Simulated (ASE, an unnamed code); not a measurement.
# I4_1/a (COD entry) ReH4NO4, size series (40 atoms): a short ab initio trajectory, part 2 of 2

How do the atoms of I4_1/a (COD entry) ReH4NO4, size series (40 atoms) move, and what local order do they keep?

unnamed code; Kohn-Sham DFT, PBE, PAW (set soft_2), plane waves.

The cell: 4 Re, 16 H, 4 N and 16 O. Spin–orbit coupling is left out.

So far. Step 3 (Dynamics started at 300 K): Over the second half of 138 fs the temperature averages 591 K with swings of 71 K r.m.s. The conserved energy stays within 1.3 meV/atom, peak to peak. From first frame to last H has the largest mean square displacement, 0.12 Å² at the end; the farthest move is 0.70 Å. The mean temperature of 591 K lies well off the 300 K of the input: without a thermostat, the energy that the start releases heats the cell.

**5. Single point at the last frame (continued)**

Valence density in the ac plane at fractional y = 0.507, with atoms of Re and H and N within 0.2 Å of it. It is the smooth field of the valence electrons, not physical close to the nuclei.

Ten steps, logarithmic in the rise over the least value, from '_' (0.0 e/Å³) to '@' (6.6 e/Å³), each cell a mean:
```
________..::++%%@@@@%%++--::..____
________..::--++****++--....______
......__....::----::::............
----::....__........____..::----==
%%**==::..______________..::==**%%
@@%%++--::____________..::--**%%@@
@@%%**++==::________..--==++**%%@@
****####**--..______::--++++++++**
--++**##**--..______..::------::::
..::--======--::::::::........____
____..::==********++++--..________
______..--++##%%%%##**==..________
________..==**%%%%**==::__________
__________::==++++--..____________
____________........______________
::....________________________..::
**++--..____________________..--++
%%##++--..________________..--++##
%%##**++::..______________::==**%%
++++====::....__________..::==**++
::....::--==--::....::--====----::
____..--==**++==----==++####++--..
____..::==++++**####****####++--..
______..::--++%%@@@@%%**++==--..__
```
Columns run along a (6.0 Å), rows up along c (12.4 Å). Atoms in or near the plane, at fractional coordinates: Re at (0.98, 0.75), Re at (0.52, 0.00), H at (0.60, 0.53), H at (0.31, 0.56), H at (0.88, 0.18), N at (0.01, 0.25), N at (0.45, 0.50).

ELF in the ac plane at fractional y = 0.507, with atoms of Re and H and N within 0.2 Å of it. It is the smooth field of the valence electrons, not physical close to the nuclei.

Values in units of 1e-1, 13 rows by 16 columns, each cell a mean:
```
0.1 0.1 0.1 0.4 1.2 1.9 3.3 5.3 5.5 5.7 3.4 1.3 1.2 0.9 0.4 0.1
1.1 1.0 0.9 0.5 0.6 1.7 2.4 2.0 1.4 1.0 0.8 0.5 0.8 1.7 2.1 1.6
5.4 4.3 1.7 1.1 0.6 0.2 0.2 0.2 0.1 0.1 0.3 0.8 1.6 2.3 4.3 5.1
5.9 5.1 4.3 5.3 4.9 3.0 0.8 0.1 0.3 2.0 4.3 5.4 5.1 3.5 5.4 6.3
3.1 6.3 7.7 7.9 6.9 3.9 1.1 0.3 0.3 1.5 4.1 6.0 6.5 5.2 2.4 1.6
0.8 1.9 2.5 3.0 6.3 8.1 7.8 5.9 6.1 6.8 5.6 2.7 0.9 0.7 0.3 0.2
0.1 0.0 0.1 1.5 4.9 7.1 6.1 3.8 6.8 8.2 7.6 4.3 0.4 0.2 0.3 0.2
0.1 0.1 0.0 0.1 0.8 2.6 4.3 4.5 3.3 1.7 0.6 0.1 0.1 0.4 0.5 0.3
3.6 2.7 1.3 0.4 0.1 0.1 0.1 0.1 0.2 0.3 0.3 0.1 0.1 0.6 2.1 3.4
4.0 6.7 7.4 6.4 3.2 0.4 0.0 0.0 0.1 0.2 0.1 0.1 1.1 4.2 7.0 6.4
6.2 6.9 7.4 6.0 2.9 1.8 1.6 0.8 0.2 0.3 0.8 1.3 2.5 6.7 8.8 8.2
0.5 0.4 1.5 4.5 6.9 7.5 6.4 3.6 1.6 2.4 5.6 7.2 7.3 6.2 3.8 1.5
0.1 0.1 1.5 3.6 4.9 4.4 4.1 5.7 5.7 5.5 4.5 5.6 7.0 6.7 4.9 1.7
```
Columns run along a (6.0 Å), rows up along c (12.4 Å). Atoms in or near the plane, at fractional coordinates: Re at (0.98, 0.75), Re at (0.52, 0.00), H at (0.60, 0.53), H at (0.31, 0.56), H at (0.88, 0.18), N at (0.01, 0.25), N at (0.45, 0.50).

Mean Löwdin charges: H +0.34, N -0.51, O -0.60, Re +1.94 e (they miss 0.84 % of the electrons, so they add up to more than the cell's charge).

A closer look about N21, which bears the longest force: 13 atoms, nearest first, numbered in the order of the input, with positions taken from that point.

```
atom      x      y      z  distance (Å)  bonds  Löwdin charge (e)     Fx     Fy  Fz (eV/Å)
 N21   0.00   0.00   0.00          0.00      4              -0.51  -0.85  -5.53      -2.18
 H14   0.08   0.80   0.54          0.97      1               0.35   0.39   2.21       1.57
 H12   0.94  -0.33  -0.47          1.11      1               0.33  -2.07   1.10       0.78
 H19  -0.80   0.12  -0.79          1.13      1               0.33   1.78  -0.12       1.34
  H5  -0.33  -0.88   0.67          1.15      1               0.32   0.75   2.40      -1.31
 O38  -1.58   0.44  -2.12          2.68      1              -0.59  -1.98  -0.77      -1.68
 O27  -0.68  -1.59   2.19          2.79      1              -0.64  -0.03   0.56      -0.08
 O29   1.86  -0.77  -1.95          2.80      1              -0.56   0.52  -0.02      -0.89
 O36   0.37   1.82   2.13          2.83      1              -0.59   1.38  -1.20      -1.03
 O34   1.74   2.26  -1.07          3.04      1              -0.63   0.71   0.58       0.76
 O39  -2.50   1.49   1.01          3.08      1              -0.61  -0.26   1.16      -0.63
 O25  -1.70  -2.48  -0.87          3.13      1              -0.62  -0.36  -0.04       0.40
 O32   2.31  -1.97   1.07          3.21      1              -0.57  -1.47   2.53       2.13
```

The column of bonds counts only the pairs H-N within 1.27 Å, O-Re within 2.54 Å; other neighbours, such as metal atoms beside each other in a compound, aren't counted, and periodic images can show an atom twice.

**6. Other settings**

Changed here: hamiltonian.hubbard.double_counting = "fll" and hamiltonian.hubbard.sites = [{"species": "Re", "l": "d", "u_eff": 2.0}].

This step: Kohn-Sham DFT, PBE+U, PAW (set soft_2), plane waves (unnamed code).

input.yaml

```yaml
crystal:
  lattice:
    - [6.0009, 0.0, 0.0]
    - [0.0, 6.0009, 0.0]
    - [0.0, 0.0, 12.3989]
  atoms:
    [... the 40 atom lines of step 5 ...]
kpoints:
  mp_grid: { grid: [2, 2, 1] }
hamiltonian:
  xc: pbe
  hubbard: { sites: [{ species: Re, l: d, u_eff: 2.0 }], double_counting: fll }
scf:
  occupations: { method: fermi_dirac, width: 0.025 }
output:
  forces: true
  stress: true
  populations: intrinsic
  dos:
    method: { smearing: { sigma: 0.15 } }
    de: 0.1
    projected: { site_lists: { H: [H], "N": ["N"], O: [O], Re: [Re] } }
  eigenvalues: true
```

Launch:

```sh
> dft run input.yaml --threads 4 --pin off --max-ram 8192MiB --backend cpu --events-out ev --progress --plain --runs-dir out
```

Elapsed: 9.6 s, on 4 threads of Arm Neoverse V1, shared host; peak memory 1.4 GiB.

Geometry and reference: those of the single point at the last frame.

Forces differ from those of the single point at the last frame by 1.7 meV/Å r.m.s., 0.11 % of their size; the gap by -0.0077 eV.

**7. What came out**

```json
{
 "mean temperature, second half": "591 K",
 "temperature swing, second half": "71.36 K",
 "slope of the conserved energy against time, by least squares": "-0.0052 meV/atom/ps",
 "free energy per atom": "-1358.6005 eV/atom",
 "density": "3.99 g/cm³",
 "pressure": "1.607 GPa",
 "r.m.s. force component": "1.576 eV/Å",
 "gap (highest filled to lowest empty level)": "3.629 eV",
 "wall time of the 4 DFT runs": "5.7 min"
}
```

In words: Over the second half of 138 fs the temperature averages 591 K with swings of 71 K r.m.s. The conserved energy stays within 1.3 meV/atom, peak to peak. The mean temperature of 591 K lies well off the 300 K of the input: without a thermostat, the energy that the start releases heats the cell. The run spans 0.14 ps, too short for its means to be equilibrium values. Between filled and empty levels lie 3.63 eV on the run's k-points; the mesh holds the band edges only if they fold onto it, so the gap at this level can be narrower or closed.

**Limits.** The dynamics ran on a 1×1×1 mesh and the single point on 2×2×1, so their forces and energies differ by that too. Forces of over 1 eV/Å at the start, largest on N, show that the listed positions lie far from a minimum at this level. The published positions, changed by the recipe (random displacements or longer bonds to H), lie far from the minimum at this level of theory. The pressure of 1.6 GPa is that of one thermal frame at a volume set beforehand, without the kinetic term and with the strain of bonds inside molecules.

[Logs are printed without paths, hosts, clocks, repeated set-up lines and the standing remarks that a program may print on its own settings, such as how far it seeks lower states.]

[Hosts, paths, dates, database ids (printed as entryN), source tags and the programs' standing remarks are cut or masked in the printed files.]
